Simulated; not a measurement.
Rows from a G0W0 calculation on SrHfO3 (Pm-3m) (G0W0 on LDA, plane waves, PAW; PAW set soft_1; 4×4×4 mesh, 158 empty bands, screening to 100 eV, plasmon pole, PAW set soft_1 files), in eV. Spin-orbit coupling is left out.

| row | k | band | start | Σx | Σc at the solution | Vxc |
| --- | --- | --- | --- | --- | --- | --- |
| A | Γ | c1 | 13.664 | -9.761 | -4.426 | -15.533 |
| B | (-0.500, -0.500, -0.500) | v1 | 10.025 | -25.639 | 4.515 | -20.740 |
| C | (-0.500, -0.500, -0.500) | c1 | 16.188 | -7.617 | -4.518 | -13.527 |
| D | Γ | v1 | 9.836 | -27.972 | 4.757 | -22.766 |

**Question.** Give the quasiparticle energies and the shift of each level.

The quasiparticle equation reads E = start + Σx + Σc(E) − Vxc.

| row | E (eV) | shift (eV) |
| --- | --- | --- |
| A | 15.010 | +1.346 |
| B | 9.641 | −0.384 |
| C | 17.580 | +1.392 |
| D | 9.387 | −0.449 |

Limits: not at the basis limit; no spin-orbit coupling; coarse k mesh.

Wall times in the study that this comes from, which may hold more runs than are used here (G0W0, SrHfO3, 5 atoms), all on 1 × NVIDIA H100 80GB HBM3 (shared by up to 3 runs) with 4 threads of AMD EPYC 7R13 (Zen 3), shared host:

| level | k-mesh | cutoff | empty bands | screening cutoff | frequencies | runs | wall time |
| --- | --- | --- | --- | --- | --- | --- | --- |
| LDA | 2×2×2 to 6×6×6 | 420 eV to 1142.9 eV | 55 to 821 | 50 eV to 300 eV | contour deformation; plasmon pole | 17 | 5.6 to 20 s each |
| HSE06 | 4×4×4 | 420 eV | 158 | 100 eV | contour deformation | 1 | 25 s |
| PBE0 | 4×4×4 | 420 eV | 158 | 100 eV | contour deformation | 1 | 25 s |
| Hartree-Fock | 4×4×4 | 420 eV | 158 | 100 eV | contour deformation | 1 | 35 s |

[Runs of the session that timed out or met a known fault of the program may be left out.]

[Cells called generated may have been cut or substituted from an entry of the Crystallography Open Database or the Materials Project.]

[Hosts, paths, dates, database ids (printed as entryN), source tags and the programs' standing remarks are cut or masked in the printed files.]
